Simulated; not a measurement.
# The hydrogen interstitial H_i (bond centre, by F) in MgF2 (P4_2/mnm) at charge +1, part 2 of 2

Aim: the structure, spin and electronic states of H_i (bond centre, by F) in MgF2 (P4_2/mnm) with charge +1. The model is a cell of 72 host atoms with 1 H put in.

Plane-wave PAW DFT, PBEsol; relaxation and single points of a defect supercell at fixed charge in a uniform background.

So far. Step 2 (Relaxing the atoms, PBEsol): Among the atoms that came to bonding distance: F66–H73 1.18 Å (from 3.29).

### 3. Single point on the relaxed structure

Level of this step: plane-wave PAW DFT, PBEsol; single point of a charged defect supercell on the structure relaxed with PBEsol; PAW set soft_1.

Defect states can disperse in a cell of this size, so the energy is taken again at a 2×2×2 shifted mesh, on the relaxed structure. This run also reports how far each state near the gap is spread.

The sampling is now a 2×2×2 shifted mesh.

qp1.point/input.yaml reads:

```yaml
crystal:
  checkpoint: "../qp1.relax.run"
  host: checkpoint
total_charge: 1
basis:
  ecutwfc: 420
  xc_grid: 2
hamiltonian:
  xc: pbesol
  pseudopotentials: { kind: paw, paw: { folder: soft_1 }, xc_functional: pbe }
kpoints:
  mp_grid: { grid: [2, 2, 2], shift: [0.5, 0.5, 0.5] }
scf:
  occupations: { method: fermi_dirac, width: 0.01 }
  max_iter: 80
output:
  forces: true
  eigenvalues: true
  charged_corrections:
    epsilon: [2.03, 2.03, 2.06]
    static_epsilon: [5.73, 5.73, 4.84]
    defect_position: [0.32573, 0.67427, 0.5]
  eigenstates: { localisation: true }
  populations: true
  band_densities: [{ bands: [v1, v1] }, { bands: [c1, c1] }]
  write_density: true
  write_potential: true
  volumetric_format: npy
checkpoint:
  read: "../qp1.relax.run"
  write: "../qp1.point.run"
  compress: false
  write_wavefunctions: false
  write_every: 100000
```

Launch:

```bash
$ dft run input.yaml --threads 4 --pin off --max-ram 7536MiB --backend cpu --events-out ev --progress --plain --runs-dir out
```

Numbers of over 12 decimals in the logs are rounded to 6 here.

What it wrote:

```text
[...]
crystal.checkpoint: the structure is that of <dir>, a `relax` run, at its step 15: its result, under pbesol at a charge of 1 e; 73 atoms read, 0 with a starting moment; crystal.structure_sha256 for this input is
[...]
Crystal: 73 atoms, lattice volume = 791.292 Å³
Basis set: ecut = 420 eV, 15483 PW (Γ), exchange–correlation on 128×128×128 points (8 copies of the dense FFT grid, shifted against one another)
Bands: 361, of which v1, the nominal top of the filled ones, is band 288 counted from 1 (287 counted from 0)
Symmetry: 1 space group operations
[...]
k-points: 4 of 8 (time reversal used)
[...]
SCF iter   3: F=-84451.447058 eV  HF=-84451.447058 eV  |F-HF|=1.03e-8  |Δ(HF+E_count)|=   4.97e-7  Δρ=2.23e-6  dr2=1.89e-8  ethr=1.74e-11  ⟨swp⟩=11.0  Hψ=9189  notcnv=0
SCF 1 converged in 3 iterations: F = -84451.447058 eV  dr2 = 1.89e-8
[...]
SCF converged after 3 iterations
Free energy (F): -84451.447058 eV
[...]
Internal energy: -84451.447058 eV  (E = F + TS)
E sigma→0 (E₀):  -84451.447058 eV
Fermi energy:    5.892707 eV
[...]
--- Forces (eV/Å), atoms counted from 1 ---
  atom   1  Mg    -0.00268120     0.00277499     0.00039669
  atom   2  Mg    -0.00352294     0.00176682    -0.00012582
  [... 22 atoms left out ...]
  atom  25  Mg     0.00851505    -0.00450828     0.00074946
  [... 1 atom left out ...]
  atom  27  F      0.00418966     0.00049359     0.00205408
  atom  28  F     -0.00023637    -0.01060160     0.00043486
  atom  29  F     -0.00171474    -0.00086344    -0.00059938
  [... 3 atoms left out ...]
  atom  33  F      0.00420671     0.00093858    -0.00191450
  [... 1 atom left out ...]
  atom  35  F     -0.00100434    -0.00020786     0.00057383
  [... 26 atoms left out ...]
  atom  62  Mg     0.00111173     0.00703454     0.00352839
  [... 3 atoms left out ...]
  atom  66  F      0.00206362     0.00373923     0.00073215
  [... 1 atom left out ...]
  atom  68  Mg     0.00118778     0.00719606    -0.00390019
  [... 4 atoms left out ...]
  atom  73  H     -0.00702646     0.00000113    -0.00169983
  max |Σ_I F_I| component: 1.52e-5 eV/Å
[...]
F Makov-Payne    = n/a  (the rows are of the electrons' constant alone; dft place-levels tells what screens the charge)
[...]
--- Band table (eV) ---
[...]
[... further k-points left out ...]
--- Löwdin populations: 73 sites ---
  site symbol       q [e]
     0     Mg      8.3421
     1     Mg      8.3417
  [... 22 atoms left out ...]
    24     Mg      8.3409
  [... 1 atom left out ...]
    26      F      7.7727
    27      F      7.5760
    28      F      7.7741
  [... 3 atoms left out ...]
    32      F      7.7727
  [... 1 atom left out ...]
    34      F      7.7741
  [... 26 atoms left out ...]
    61     Mg      8.3408
  [... 3 atoms left out ...]
    65      F      7.5787
  [... 1 atom left out ...]
    67     Mg      8.3408
  [... 4 atoms left out ...]
    72      H      0.5663
  spilling = 0.004280 (of n_electrons = 576.000000)
--- Band densities, each state counted as filled ---
  window                                       electrons  max residual (eV)  cut levels
  bands: [v1, v1]                               2.000000             1.1e-9           0
  bands: [c1, c1]                               2.000000             2.6e-4           0
```

The job ended after 83 s (4 threads of Arm Neoverse V1, shared host; peak memory 4.9 GiB).

Under PBEsol at a 2×2×2 shifted mesh the largest force component on this structure is 0.01 eV/Å.

States next to the filling edge at the first k-point, on the run's own zero (eigenstates.tsv). The participation number counts the atoms that a state is spread over, of 73; bands count from 0.

```csv
spin,band,energy (eV),occupation,participation,largest share on,share
both,282,1.894,2.00,17.3,F24,0.10
both,283,1.928,2.00,26.2,F3,0.08
both,284,1.976,2.00,24.4,F5,0.09
both,285,1.982,2.00,20.7,F12,0.10
both,286,2.033,2.00,24.5,F39,0.07
both,287,2.187,2.00,33.4,F39,0.06
both,288,9.601,0.00,66.2,F28,0.03
both,289,10.723,0.00,50.7,F28,0.05
both,290,10.903,0.00,57.7,F48,0.03
both,291,10.995,0.00,59.6,F63,0.03
both,292,11.817,0.00,54.6,F28,0.04
```

Under PBEsol at the first k-point of a 2×2×2 shifted mesh, the highest filled state is spread over 33 of 73 atoms, and the lowest empty one, 7.41 eV above it, is spread over 66 of 73 atoms.

Valence electrons by atom (Löwdin), nearest atoms first, with the excess over far atoms of the same element, which can also hold differences between inequivalent host sites (the log counts sites from 0):

```csv
atom,distance from the centre (Å),electrons,excess
F28,1.00,7.576,-0.198
Mg25,1.18,8.341,-0.001
H73,1.73,0.566,-
F35,2.20,7.774,0.000
F29,2.20,7.774,0.000
F33,2.26,7.773,-0.002
F27,2.26,7.773,-0.002
F66,2.79,7.579,-0.196
```

Smooth density of the highest filled band in the ab plane at fractional z = 0.500, through the centre, with atoms of Mg and F and H within 0.45 Å of it.

Ten steps, logarithmic in the rise over the least value, from '_' (-0.07 × 1e-2 Å⁻³) to '@' (8.76 × 1e-2 Å⁻³), each cell a mean:
```
..::====::..........................................
::--##**--..........................................
--####==::....................::....................
--++==......................::::..........____......
..::::..............................................
....................................................
....................................................
......................::......................::--::
::......__..........::::....................::==##==
::........................................::++####==
..........................................::++**--::
....::::::......................::..........::--::..
..::++**==::..................--==::................
::==%%@@**--..............::==**##==................
==%%@@%%++::..............--####++--......____....::
==##%%++..........__......::====..........____....::
::====::....................::::....................
..::................................................
..............................................::::::
::....____..........::--::..................::++**==
::....____........::==**==::....____......::==%%@@**
::..............--**####==::............::==%%@@%%++
................::++**::::..............::==##%%==..
..................::::....................::====::..
```
Columns run along a (9.3 Å), rows up along b (9.3 Å). Atoms in or near the plane, at fractional coordinates: Mg at (0.25, 0.25), F at (0.41, 0.10), F at (0.09, 0.39), Mg at (0.23, 0.76), F at (0.43, 0.64), F at (0.08, 0.90), Mg at (0.75, 0.25), F at (0.90, 0.10), F at (0.59, 0.40), Mg at (0.76, 0.74), F at (0.91, 0.60), F at (0.57, 0.86), H at (0.50, 0.75).

Smooth density of the lowest empty band in the ab plane at fractional z = 0.500, through the centre, with atoms of Mg and F and H within 0.45 Å of it.

Ten steps, logarithmic in the rise over the least value, from '0' (0.000 Å⁻³) to '9' (0.070 Å⁻³), each cell a mean:
```
00100233333344455554433222
05650233344431223455443332
06760234444415872355443331
02420234444426994345444332
21111233455554661344334333
33332443444578533433433333
33343333432357655433422222
23344444416973455443210000
12334455417982344444313651
02334455424641344444304773
12333445543334443333312541
11122345555554322233321001
10111344555553242123332222
03661234455541685123333332
04772134444431685123333332
01430234444431242233333332
10001123344332112322233332
22222233344333334323323322
22333232333333344323222112
22333333321012344433210100
12333333225622344444204640
12333333148842444444206761
22233333126623555544303530
21112333210134555554321001
```
Columns run along a (9.3 Å), rows up along b (9.3 Å). Atoms in or near the plane, at fractional coordinates: Mg at (0.25, 0.25), F at (0.41, 0.10), F at (0.09, 0.39), Mg at (0.23, 0.76), F at (0.43, 0.64), F at (0.08, 0.90), Mg at (0.75, 0.25), F at (0.90, 0.10), F at (0.59, 0.40), Mg at (0.76, 0.74), F at (0.91, 0.60), F at (0.57, 0.86), H at (0.50, 0.75).

Electrostatic potential energy in the ab plane at fractional z = 0.500, through the centre, with atoms of Mg and F and H within 0.45 Å of it. With pseudopotentials it is smooth inside the atoms' cores, unlike the true potential.

Values in eV, 13 rows by 16 columns, each cell a mean:
```
 -4 -24  -2  10  10  10   9   8   4   2   8  10  10  10   9   8
 -9 -35 -12   2   3   7   9   6 -25 -37  -3   6   5   7   9  10
 10   5  -7 -45 -36   0   6  -2 -21 -19   0 -18 -37 -10   7  10
 10   7  -8 -47 -38  -1  -5 -19 -14   5   2 -34 -56 -23   5  10
 10   9   6   1   2   2 -34 -36   1   8   7   0  -7  -3 -24 -10
  8   9  10   9   9   8  -3  -4   7   9  10   9   9   0 -32 -19
  7   3   8  11  10  10   8   7   6  -1   7  11  11  10   7   7
 -5 -37 -19   8   8   9   9   9  -9 -39 -17   8   8   9   9   9
  5 -16  -7  -7 -11   3   9  10   5 -12  -3  -9 -12   3   9  10
 11   9  -1 -48 -56 -12   7  10  11   8  -3 -50 -56 -10   8  11
 11   9   4 -19 -26  -2  -2   6  10   9   3 -19 -24  -2  -6   6
  9   9   9   7   7  -7 -38 -20   9   9   8   7   7 -10 -39 -16
  8   9  10  10  10   6 -10  -2   7   8   9  10  10   7  -7   2
```
Columns run along a (9.3 Å; values clipped at the 3rd and 97th percentile), rows up along b (9.3 Å). Atoms in or near the plane, at fractional coordinates: Mg at (0.25, 0.25), F at (0.41, 0.10), F at (0.09, 0.39), Mg at (0.23, 0.76), F at (0.43, 0.64), F at (0.08, 0.90), Mg at (0.75, 0.25), F at (0.90, 0.10), F at (0.59, 0.40), Mg at (0.76, 0.74), F at (0.91, 0.60), F at (0.57, 0.86), H at (0.50, 0.75).

From the caveats of place-levels on the PBEsol run of this state at a 2×2×2 shifted mesh, each cut to its opening words:

- charge +1: it parts from the run at its places by a charge that spreads by about 3.5 Å along one vector (1.6 Å or more is wide), by its potential at epsilon [2.03, 2.03, [...]
- charge +1: its displacements don't fall off away from the defect: farther atoms stand 0.022 Å off the host's places

### 4. Results

```json
{"charge": "+1", "total moment": "none, the run has no spin polarisation", "energy gained in the first finished relaxation of this state as set up": "11.09 eV, from the start as set up", "largest displacement from the places given at the start": "1.74 Å", "neighbours of H73": "F 1.17, F 1.18, F 2.35, F 2.35, F 2.35, F 2.35 Å", "highest filled state at the first k-point": "spread over 33 of 73 atoms", "lowest empty state at the first k-point": "7.41 eV above it, spread over 66 of 73 atoms"}
```

**Reading.** At charge +1 the cell relaxes by 11.09 eV from its start (a figure that depends in part on that start) in its first finished relaxation; after the last one (PBEsol) atoms stand up to 1.74 Å from the places given at the start; at the first k-point the highest filled state is spread over 33 of 73 atoms and the lowest empty one lies 7.41 eV above it. place-levels (PBEsol) holds charge +1 at 0 μB, and puts (+1/0) at 5.45 eV (no change of the lowest state) above the valence top, with a gap of 6.89 eV. The energy fell by 11.090 eV from the randomly displaced start; against the sites as typed, H73 ends farthest off, by 1.74 Å, once the mean shift is taken out. H73 ends 1.73 Å from where it was put, so the defect's name tells the start alone. Against a neutral run at the same places, place-levels reads the difference in charge as wide (3.53 Å where it is widest against the cell, wide from 1.61 Å); the carrier so read can be that of either run. What this leaves open: PBEsol makes the gap too small and tends to spread out bound carriers.

[Logs are printed without paths, hosts, clocks, repeated set-up lines and the standing remarks that a program may print on its own settings, such as how far it seeks lower states.]

[Hosts, paths, dates, database ids (printed as entryN), source tags and the programs' standing remarks are cut or masked in the printed files.]

[A defect's name tells the site on which it was built; relaxed atoms can leave that site.]

[For some hosts the program warned that the k-mesh of the response run may be too coarse for force constants and the static dielectric constant; such warnings are not shown here.]
